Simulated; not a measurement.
**Optical response of a layer of NiS2 (model structure)**

Aim: how much light one layer of NiS2 (model structure) absorbs, and at which energies. The structure is a model built here, which may or may not match a known phase.

Main program and level: unnamed code; DFT, PBE+U, plane-wave PAW, default files, scalar-relativistic, independent-particle optical response without local fields.

This is a report of a sequence of runs, with most program output left out.

## Step 1: The structure

The cell holds 3 atoms: 1 Ni and 2 S. Its edges and angles: a = 3.586 Å, b = 3.586 Å, c = 29.128 Å, α = 90.0°, β = 90.0°, γ = 60.0°. All O replaced by S in a single layer of NiO2. Vacuum lies along c. The height across the vacuum is the one that the program set for its solve, not the one typed.

## Step 2: Relaxation

Spectra hang on bond lengths, so the cell is first brought to its minimum.

This step: DFT, PBE+U, plane-wave PAW, default files, scalar-relativistic, relaxation.

input.yaml

```yaml
crystal:
  lattice:
    - [3.58646087, 0.0, 0.0]
    - [1.79391226, 3.10557247, 0.0]
    - [0.0, 0.0, 18.09069125]
  atoms:
    - { symbol: Ni, position: [0.3381561, 0.3381561, 0.5], spin: 1.0 }
    - { symbol: S, position: [0.0, 0.0, 0.57362897] }
    - { symbol: S, position: [0.6763122, 0.6763122, 0.42637103] }
  periodic: [true, true, false]
magnetization:
  spin_polarized: true
kpoints:
  mp_grid: { grid: [9, 9, 1] }
scf:
  occupations: { method: fermi_dirac, width: 0.05 }
hamiltonian:
  xc: pbe
  pseudopotentials: { kind: paw }
  hubbard: [{ species: Ni, l: d, u_eff: 6.2 }]
output:
  forces: true
  stress: true
relax:
  f_tol: 0.02
  max_steps: 50
  cell: {}
```

Run with:

```sh
dft run input.yaml --threads 4 --pin off --max-ram 8192MiB --backend cpu --events-out ev --progress --plain --runs-dir out
```

The job ended after 37 s (4 threads of AMD EPYC 9R45, shared host; peak memory 1.2 GiB; 2.3 min of CPU time).

With the open boundary the program solves in a cell lengthened to 29.1 Å along the normal; volumes below are of that cell.

Step by step:

```tsv
step	energy less that of the first step (eV)	largest force component (eV/Å)	volume (Å³)
1	0.0000	1.2144	324.43
2	-0.3134	0.5614	317.25
3	-0.4404	0.4672	295.39
4	-0.4897	0.1912	282.23
5	-0.4887	0.2011	283.96
6	-0.4933	0.0051	282.73
7	-0.4933	0.0057	282.00
8*	-0.4921	0.0057	282.00
8*	-0.4921	0.0057	282.00
```

Relaxation steps marked * repeat the geometry before them on a plane-wave basis chosen anew for their cell, so energy and pressure can jump there. Relaxation step 5 was tried and not accepted.

Forces are held to the 4 operations that the run works with; a distortion that breaks them can't arise in this run.

```tsv
cell as run	before	after	change
a (Å)	3.586	3.344	-6.8 %
b (Å)	3.586	3.344	-6.8 %
γ (°)	59.99	60.00	+0.0 %
```

The atoms that moved most (Å, along periodic axes as changes of fractional coordinates times the final cell, across vacuum about the mean position):

```tsv
atom	dx	dy	dz	length
S2	0.025	0.014	-0.153	0.156
S3	-0.025	-0.014	0.153	0.156
```

Final coordinates:

```xyz
3
Lattice="3.3435 -0.0004 0.0000 1.6720 2.8954 0.0000 0.0000 0.0000 29.1280" Properties=species:S:1:pos:R:3
Ni    1.6960    0.9790    9.0453
S     0.0248    0.0143   10.2245
S     3.3673    1.9436    7.8662
```

The relaxation ends with a largest force component of 0.0057 eV/Å. No moment survives the cycle: this start ends non-magnetic.

## Step 3: Ground state and bands

The self-consistent density comes first; it also tells whether there is a gap, which decides the occupations and the need for a Drude term.

This step: DFT, PBE+U, plane-wave PAW, default files, scalar-relativistic, ground state.

The cell differs from the one that the last finished run ended in (c 29.128 → 17.360 Å).

input.yaml

```yaml
crystal:
  lattice:
    - [3.3435255554, -0.000408281, 0.0]
    - [1.6720448812, 2.8954152071, 0.0]
    - [0.0, 0.0, 17.36]
  atoms:
    - { symbol: Ni, position: [0.3381561, 0.3381561, 0.5], spin: 1.0 }
    - { symbol: S, position: [0.0049524229, 0.0049524229, 0.56792177] }
    - { symbol: S, position: [0.6713597771, 0.6713597771, 0.43207823] }
magnetization:
  spin_polarized: true
kpoints:
  mp_grid: { grid: [9, 9, 1] }
  band_path:
    path:
      - [0.0, 0.0, 0.0]
      - [0.0, -0.5, 0.0]
      - [0.33333333, -0.33333333, 0.0]
      - [0.0, 0.0, 0.0]
    npoints: 20
scf:
  occupations: { method: fermi_dirac, width: 0.05 }
  n_extra_bands: 8
hamiltonian:
  xc: pbe
  pseudopotentials: { kind: paw }
  hubbard: [{ species: Ni, l: d, u_eff: 6.2 }]
output:
  forces: true
  stress: true
  populations: true
  write_bands: true
  write_density: true
  write_potential: true
  elf: true
  volumetric_format: npy
```

Run time: 10 s. Hardware: 4 threads; peak memory 0.97 GiB.

Read-outs, printed or worked out from the files:

| Quantity | Value |
| --- | --- |
| free energy | -7641.5440 eV |
| Fermi energy | -1.308 eV |
| gap by band count | 0.4460 eV |
| electrons | 30 |
| symmetry operations | 4 |
| gap on the path | 0.4459 eV |

There is a gap, 0.45 eV on the path, so no carriers' term is needed. The cell is left with forces up to 0.01 eV/Å after its relaxation.

Both spins together. Electronic bands along the path, in eV, zero at the Fermi level; v1 is the highest filled band, c1 the lowest empty one:

```tsv
point	v4	v3	v2	v1	c1	c2	c3	c4
Γ	-0.19	-0.19	-0.19	-0.19	1.57	1.57	1.57	1.57
halfway	-1.20	-1.20	-0.78	-0.78	0.30	0.30	1.43	1.43
M	-2.46	-2.46	-2.03	-2.03	1.01	1.01	1.40	1.40
halfway	-2.50	-2.50	-2.08	-2.08	0.68	0.68	0.96	0.96
K	-2.62	-2.62	-2.62	-2.62	0.59	0.59	0.60	0.60
halfway	-2.01	-2.01	-0.70	-0.70	0.61	0.61	0.85	0.85
Γ	-0.19	-0.19	-0.19	-0.19	1.57	1.57	1.57	1.57
```

ELF in the ca plane at fractional y = 0.005, with atoms of S within 0.2 Å of it. It is the smooth field of the valence electrons, not physical close to the nuclei.

Ten even steps from '0' (0.00) to '9' (0.93), each cell a mean:
```
00000000000000000000015754899731000000000000
00000000000000001233213788987420000000000000
00000000000000024677521356542100000000000000
00000000000000136788631121100000000000000000
00000000000000135788621233321000000000000000
00000000000000012455322578875310000000000000
00000000000000000011114877998631000000000000
00000000000000000000015621799741000000000000
```
Atoms in or near the plane, at fractional coordinates: S at (0.57, 0.00).

Valence density in the ca plane at fractional y = 0.005, with atoms of S within 0.2 Å of it. It is the smooth field of the valence electrons, not physical close to the nuclei.

Ten even steps from '0' (0.0 e/Å³) to '9' (1.1 e/Å³), each cell a mean:
```
00000000000000000000013787951000000000000000
00000000000000000011112588520000000000000000
00000000000000000123333333100000000000000000
00000000000000000245544211000000000000000000
00000000000000000134443221100000000000000000
00000000000000000112222455310000000000000000
00000000000000000000113799841000000000000000
00000000000000000000013863961000000000000000
```
Atoms in or near the plane, at fractional coordinates: S at (0.57, 0.00).

## Step 4: Spectrum

The spectrum is a sum over vertical transitions between filled and empty bands at the fixed density, so many empty bands are needed.

This step: DFT, PBE+U, plane-wave PAW, default files, scalar-relativistic, independent-particle optical response without local fields.

input.yaml

```yaml
crystal:
  lattice:
    - [3.3435255554, -0.000408281, 0.0]
    - [1.6720448812, 2.8954152071, 0.0]
    - [0.0, 0.0, 17.36]
  atoms:
    - { symbol: Ni, position: [0.3381561, 0.3381561, 0.5] }
    - { symbol: S, position: [0.0049524229, 0.0049524229, 0.56792177] }
    - { symbol: S, position: [0.6713597771, 0.6713597771, 0.43207823] }
kpoints:
  mp_grid: { grid: [9, 9, 1] }
scf:
  occupations: { method: gaussian, width: 0.02 }
hamiltonian:
  xc: pbe
  pseudopotentials: { kind: paw }
  hubbard: [{ species: Ni, l: d, u_eff: 6.2 }]
output:
  optics:
    e_range: [0, 12]
    de: 0.05
    sigma: 0.1
    nscf_kmesh: { grid: [16, 16, 1] }
    bands: { spectra_wanted_up_to: 12 }
```

Elapsed: 11 s, on 4 threads; peak memory 1.3 GiB; 42 s of CPU time.

Numbers from this step:

```
static polarisability along x                         : 13.60 Å
onset (0.5 % absorbance, or the direct gap if higher) : 0.9123 eV
strongest absorbance peak                             : 1.333 eV
peak absorbance                                       : 17.86 %
least direct gap on the mesh                          : 0.9123 eV
bands summed                                          : 40
spectra valid up to                                   : 16.92 eV
program's estimate of the k-sum error in Im epsilon   : 0.15 %
electrons in the f-sum                                : 13.87
```

The absorbance of the free sheet, E ∥ x or y has structure finer than the step of the table below, so its rows give means over 0.25 eV, whole bins alone (the curve runs from 0 to 12 eV). Peaks (eV: height): 1.350: 17.8, 2.750: 10.8, 5.200: 5.92, 7.650: 12.8, 8.350: 11.8.

Table of absorbance of the free sheet, E ∥ x or y by photon energy; means over each step:

```tsv
photon energy (eV)	absorbance of the free sheet, E ∥ x or y (%)
0.50	0.00153
0.75	1.84
1.00	9.35
1.25	15.9
1.50	15.1
1.75	12.4
2.00	10.3
2.25	8.59
2.50	8.69
2.75	10.4
3.00	9.96
3.25	7.13
3.50	7.83
3.75	4.86
4.00	2.40
4.25	3.91
4.50	2.92
4.75	4.61
5.00	4.61
5.25	5.64
5.50	5.35
5.75	4.52
6.00	4.47
6.25	2.47
6.50	2.48
6.75	1.73
7.00	2.24
7.25	4.88
7.50	9.30
7.75	11.2
8.00	8.24
8.25	10.7
8.50	10.8
8.75	10.3
9.00	9.99
9.25	9.67
9.50	9.84
9.75	9.44
10.00	9.73
10.25	9.24
10.50	8.07
10.75	7.79
11.00	9.46
11.25	11.5
11.50	13.2
11.75	12.0
```

Table of Im polarisability per area, E ∥ x or y by photon energy; read off at these points:

photon energy (eV), Im polarisability per area, E ∥ x or y (Å) and a bar:
```
    0.500        0.0 
    0.750        1.8 ##
    1.000       16.6 ###################
    1.250       25.5 #############################
    1.300       26.3 ##############################
    1.500       18.9 #####################
    1.750       12.9 ###############
    2.000        8.8 ##########
    2.250        6.5 #######
    2.500        5.8 #######
    2.750        6.9 ########
    3.000        6.1 #######
    3.250        3.4 ####
    3.500        3.9 ####
    3.750        2.1 ##
    4.000        0.8 #
    4.250        1.7 ##
    4.500        0.9 #
    4.750        1.7 ##
    5.000        1.3 ##
    5.250        1.8 ##
    5.500        1.7 ##
    5.750        1.2 #
    6.000        1.2 #
    6.250        0.6 #
    6.500        0.6 #
    6.750        0.4 
    7.000        0.5 #
    7.250        1.1 #
    7.500        2.1 ##
    7.650        3.0 ###
    7.750        2.7 ###
    8.000        1.7 ##
    8.250        2.4 ###
    8.500        2.2 ##
    8.750        2.1 ##
    9.000        1.9 ##
    9.250        1.8 ##
    9.500        1.8 ##
    9.750        1.7 ##
   10.000        1.7 ##
   10.250        1.6 ##
   10.500        1.3 #
   10.750        1.2 #
   11.000        1.5 ##
   11.250        1.8 ##
   11.500        2.2 ###
   11.750        1.8 ##
   12.000        2.1 ##
```

Re polarisability per area, E ∥ x or y against photon energy:

photon energy (eV), Re polarisability per area, E ∥ x or y (Å) and a bar from the least value:
```
      0.0       13.6 #######################
      0.5       16.0 ##########################
      1.0       19.0 ##############################
      1.5       -2.7 #
      2.0       -3.9 
      2.5       -1.0 ####
      3.0       -2.7 #
      3.5       -2.4 ##
      4.0       -1.4 ###
      4.5       -0.6 ####
      5.0       -0.2 #####
      5.5       -0.5 ####
      6.0       -0.8 ####
      6.5        0.1 #####
      7.0        1.1 ######
      7.5        1.8 #######
      8.0        0.4 ######
      8.5        0.0 #####
      9.0       -0.2 #####
      9.5       -0.2 #####
     10.0       -0.3 #####
     10.5       -0.4 #####
     11.0        0.1 #####
     11.5       -0.4 #####
     12.0       -0.7 ####
```

## Step 5: Results

```
gap on the path                                       : 0.446 eV
static polarisability along x                         : 13.6 Å
onset (0.5 % absorbance, or the direct gap if higher) : 0.912 eV
strongest absorbance peak                             : 1.33 eV
peak absorbance                                       : 17.9 %
```

**Reading.** At this level (PBE+U, independent particles) the NiS2 sheet has a static in-plane polarisability of 13.60 Å and absorbs 8.5 % of green light at normal incidence. Lines 0.1 eV wide carry a tail of absorption under the direct gap, past the threshold already at 0.72 eV. In the base run the highest peak of the absorbance is 17.9 % of normally incident light, at 1.33 eV (E ∥ x, up to 12 eV). Excitons and phonon-assisted transitions are missing, and so are local fields. In the base run ε includes the program's bounded estimate of what the bands above those summed add. The run has no spin polarisation. A start with parallel moments lost them; other magnetic orders weren't tried. In the base run the cell is 17.4 Å high, and the in-plane polarisability is (ε − 1) times that height over 4π; a run in another cell uses its own height.

[Logs are printed without paths, hosts, clocks, repeated set-up lines and the standing remarks that a program may print on its own settings, such as how far it seeks lower states.]

[Hosts, paths, dates, database ids (printed as entryN), source tags and the programs' standing remarks are cut or masked in the printed files.]
